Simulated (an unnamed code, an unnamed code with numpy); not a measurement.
# Carriers in BN, part 2 of 2

Aim: where do the bands of BN have their extrema, how heavy are electrons and holes, and what Seebeck coefficient follows?

unnamed code; DFT LDA, scalar-relativistic, plane waves, PAW.

So far, gap on the ground-state mesh (eV): 4.35 in steps 2, 3 and 5.

## 6. Boltzmann transport at constant relaxation time

Boltzmann transport with one relaxation time: doping only moves the chemical potential, and τ drops out of the Seebeck and Hall coefficients.

This step: DFT LDA, scalar-relativistic, plane waves, PAW (unnamed code with numpy post-processing).

This step gave:

* hole density-of-states mass at 300 K: 1.89 m_e, all valleys
* electron density-of-states mass at 300 K: 0.886 m_e, all valleys; rough where light
* gap used: 4.350 eV

Rigid bands, constant relaxation time; rows that the mesh does not resolve are left out; x, y and z agree. Transport, by row, the first 40 of 48 rows:

```csv
T (K),"doping (cm^-3, + holes)",mu - E_VBM (eV),S x (uV/K),sigma/tau x (1/(Ω m s)),kappa_e/tau x (W/(m K s)),S² sigma/tau x (W/(m K² s)),"R_H, B along z (cm³/C)",Lorenz number (1e-8 V²/K²),conductivity mass (m_e),minority/majority carriers,mean S with tau ~ 1/DOS (uV/K)
300,-1.00e21,4.735,-27.7,6.60e19,4.78e14,5.08e10,-0.00575,2.41,0.427,1.80e-81,-15.9
300,-3.00e20,4.523,-60.5,2.11e19,1.43e14,7.72e10,-0.0191,2.27,0.401,2.20e-77,-39.6
300,-1.00e20,4.428,-117.4,7.02e18,4.43e13,9.67e10,-0.0574,2.1,0.401,2.60e-75,-85.8
300,-3.00e19,4.371,-201,2.10e18,1.25e13,8.49e10,-0.193,1.98,0.402,8.00e-74,-155.5
300,-1.00e19,4.335,-288.6,7.00e17,4.05e12,5.83e10,-0.581,1.93,0.403,9.80e-73,-235.9
300,-3.00e18,4.301,-389.6,2.10e17,1.20e12,3.19e10,-1.94,1.91,0.403,1.20e-71,-333.8
300,-1.00e18,4.271,-483.5,7.00e16,3.99e11,1.64e10,-5.83,1.9,0.403,1.10e-70,-426.7
300,-1.00e17,4.212,-681.6,6.99e15,3.99e10,3.25e9,-58.4,1.9,0.403,1.20e-68,-624.4
300,1.00e17,0.1675,804.4,4.57e15,2.60e10,2.96e9,52.8,1.9,0.617,1.20e-68,723.5
300,1.00e18,0.1078,606.1,4.57e16,2.60e11,1.68e10,5.27,1.9,0.617,1.10e-70,525.5
300,3.00e18,0.0792,511.7,1.37e17,7.79e11,3.59e10,1.76,1.89,0.616,1.30e-71,431.6
300,1.00e19,0.0473,409,4.58e17,2.59e12,7.66e10,0.524,1.89,0.616,1.10e-72,330.5
300,3.00e19,0.0168,316.9,1.38e18,7.70e12,1.38e11,0.173,1.86,0.614,1.10e-73,243.6
300,1.00e20,-0.021,220.1,4.60e18,2.52e13,2.23e11,0.0502,1.83,0.613,7.90e-75,164.4
300,3.00e20,-0.0663,136.2,1.37e19,7.70e13,2.53e11,0.0159,1.88,0.619,4.50e-76,110
300,1.00e21,-0.1574,61.6,4.35e19,2.90e14,1.65e11,0.0045,2.22,0.648,4.00e-78,43.4
600,-1.00e21,4.73,-54.6,6.58e19,9.17e14,1.96e11,-0.00574,2.32,0.428,4.10e-41,-33
600,-3.00e20,4.512,-111.1,2.08e19,2.60e14,2.57e11,-0.0191,2.08,0.406,9.30e-39,-78.4
600,-1.00e20,4.403,-187.7,7.00e18,8.10e13,2.46e11,-0.0574,1.93,0.403,2.30e-37,-147.2
600,-3.00e19,4.321,-284,2.10e18,2.35e13,1.69e11,-0.192,1.86,0.403,3.70e-36,-237.7
600,-1.00e19,4.259,-376.3,7.00e17,7.74e12,9.91e10,-0.576,1.84,0.403,3.70e-35,-327.7
600,-3.00e18,4.194,-479.2,2.10e17,2.31e12,4.82e10,-1.92,1.84,0.403,4.30e-34,-429.7
600,-1.00e18,4.137,-573.7,7.00e16,7.71e11,2.30e10,-5.76,1.83,0.403,3.90e-33,-523.8
600,-1.00e17,4.018,-772,7.00e15,7.70e10,4.17e9,-57.6,1.83,0.403,4.00e-31,-722
600,1.00e17,0.3982,887.7,4.46e15,4.50e10,3.51e9,48.1,1.68,0.632,4.00e-31,839.5
600,1.00e18,0.2791,689.3,4.46e16,4.50e11,2.12e10,4.81,1.68,0.632,3.90e-33,641.1
600,3.00e18,0.2221,594.6,1.34e17,1.35e12,4.73e10,1.6,1.68,0.632,4.40e-34,546.6
600,1.00e19,0.1594,491,4.45e17,4.51e12,1.07e11,0.48,1.69,0.633,3.90e-35,443.6
600,3.00e19,0.1012,396.8,1.34e18,1.36e13,2.10e11,0.16,1.69,0.633,4.20e-36,350.7
600,1.00e20,0.0342,294.6,4.44e18,4.56e13,3.85e11,0.0475,1.71,0.635,3.50e-37,252.6
600,3.00e20,-0.036,203.8,1.32e19,1.41e14,5.48e11,0.0156,1.78,0.641,3.00e-38,169.2
600,1.00e21,-0.1455,114.5,4.24e19,5.13e14,5.56e11,0.00455,2.01,0.664,1.10e-39,85.6
900,-1.00e21,4.72,-80.2,6.54e19,1.31e15,4.20e11,-0.00574,2.22,0.431,1.60e-27,-51
900,-3.00e20,4.49,-150.7,2.05e19,3.68e14,4.66e11,-0.0191,1.99,0.412,1.00e-25,-111.8
900,-1.00e20,4.362,-234.3,6.91e18,1.17e14,3.79e11,-0.0574,1.88,0.408,1.60e-24,-190.2
900,-3.00e19,4.252,-333.9,2.08e18,3.43e13,2.32e11,-0.191,1.83,0.407,2.20e-23,-286.9
900,-1.00e19,4.163,-427.3,6.94e17,1.14e13,1.27e11,-0.575,1.82,0.406,2.10e-22,-379.3
900,-3.00e18,4.068,-530.6,2.08e17,3.40e12,5.86e10,-1.92,1.82,0.406,2.40e-21,-482.2
900,-1.00e18,3.982,-625.2,6.94e16,1.13e12,2.71e10,-5.75,1.82,0.406,2.20e-20,-576.6
900,-1.00e17,3.803,-823.5,6.94e15,1.13e11,4.70e9,-57.5,1.81,0.406,2.20e-18,-774.9
```

Mean of the diagonal. The Seebeck coefficient by p-type doping:

| p-type doping (cm^-3) | 300 K (μV/K) | 600 K (μV/K) | 900 K (μV/K) |
| --- | --- | --- | --- |
| 1.0e17 | 804 | 888 | 935 |
| 1.0e18 | 606 | 689 | 737 |
| 3.0e18 | 512 | 595 | 642 |
| 1.0e19 | 409 | 491 | 538 |
| 3.0e19 | 317 | 397 | 444 |
| 1.0e20 | 220 | 295 | 341 |
| 3.0e20 | 136 | 204 | 249 |
| 1.0e21 | 61.6 | 114 | 155 |

The density of states by energy, zero at the valence-band maximum; read off at these points:

| energy (eV) | density of states (states/eV/cell) |
| --- | --- |
| -1.50 | 0.471 |
| -1.25 | 0.407 |
| -1.00 | 0.336 |
| -0.75 | 0.262 |
| -0.50 | 0.203 |
| -0.25 | 0.143 |
| 0.00 | 0.0075 |
| 0.25 | 0 |
| 0.50 | 0 |
| 0.75 | 0 |
| 1.00 | 0 |
| 1.25 | 0 |
| 1.50 | 0 |
| 1.75 | 0 |
| 2.00 | 0 |
| 2.25 | 0 |
| 2.50 | 0 |
| 2.75 | 0 |
| 3.00 | 0 |
| 3.25 | 0 |
| 3.50 | 0 |
| 3.75 | 0 |
| 4.00 | 0 |
| 4.25 | 0 |
| 4.50 | 0.027 |
| 4.75 | 0.0528 |
| 5.00 | 0.068 |
| 5.25 | 0.0870 |
| 5.50 | 0.098 |
| 5.75 | 0.129 |

Settings: bands on 24×24×24 points, 2526 star functions (5 a point), sums on 120×120×120; no shift of the gap.

The thermal density-of-states mass of electrons, 0.89 mₑ, agrees with 0.90 mₑ from the curvature and the valley count.

## 7. Outcome

| Property | Result |
| --- | --- |
| gap | 4.350 eV, indirect |
| valence-band maximum | Γ |
| conduction-band minimum | X |
| electron masses (mₑ) | 0.3, 0.3, 0.91 |
| electron valleys | 3 |
| hole masses along [100], from the top branch down (mₑ) | 0.527, 0.527, 0.519 |
| hole masses along [111], from the top branch down (mₑ) | 1.25, 1.25, 0.243 |
| Seebeck coefficient at 300 K, n-type 1e19 cm⁻³ (x, y, z) | -289, -289, -289 µV/K |
| Seebeck coefficient at 300 K, p-type 1e19 cm⁻³ (x, y, z) | 409, 409, 409 µV/K |

In words: BN has an indirect gap of 4.35 eV at this level, from Γ to X, with conductivity masses of 0.39 mₑ (from the curvature) for electrons and 0.62 mₑ (thermal average) for holes. The conduction valley is strongly anisotropic: its heaviest mass is 3.0 times its lightest. The valence top is 3-fold degenerate, so holes have several branches whose masses depend on direction. At 1e20 cm⁻³ and 300 K the power factor over τ is larger for holes, by a factor of 2.3; equal relaxation times are assumed, which favours heavy bands. Between 1e17 and 1e18 cm⁻³ the Seebeck coefficient of holes falls by 198 µV/K, the (k/e) ln 10 = 198 µV/K a decade of a non-degenerate gas. Semilocal functionals usually give gaps that are too small, and light masses that are too light along with them. The cell is held at the given size, where this functional leaves a pressure of -14.2 GPa; gaps, masses and elastic constants belong to that cell. Without spin–orbit coupling the valence top is threefold; the coupling would split off one band and change the heavy-hole masses.

Measured cost of this study's runs, whether or not they are used above (unnamed code, LDA, BN, cutoff 420 eV), all on 8 threads of Intel Xeon at 2.70GHz, shared host:

| run | atoms | k-mesh | q-mesh | dense mesh | runs | wall time |
| --- | --- | --- | --- | --- | --- | --- |
| SCF | 2 | 8×8×8 | – | – | 1 | 0.43 s |
| SCF | 2 | 12×12×12 | – | – | 3 | 0.49 to 0.59 s each |
| SCF, dense-mesh levels and bands, from a saved state | 2 | 12×12×12 | – | 24×24×24 | 1 | 1.1 s |
| SCF and states at listed k-points, from a saved state | 2 | 12×12×12 | – | – | 4 | 0.6 to 0.8 s each |
| DFPT phonons | 2 | 12×12×12 | – | – | 1 | 4.4 s |
| SCF and states at listed k-points | 2 | 12×12×12 | – | – | 2 | 2.6 s each |
| DFPT phonons | 2 | 12×12×12 | 3×3×3 | – | 3 | 15 to 17 s each |
| SCF and states at listed k-points | 54 | 2×2×2 | – | – | 25 | 6.2 to 12 s each |

Each time is that of one step. Some steps read the files of earlier runs, which need not all be listed here.

[Launcher and loader lines and one remark on files are left out of these logs.]

[Logs are printed without paths, hosts, clocks, repeated set-up lines and the standing remarks that a program may print on its own settings, such as how far it seeks lower states.]

[Hosts, paths, dates, database ids (printed as entryN), source tags and the programs' standing remarks are cut or masked in the printed files.]
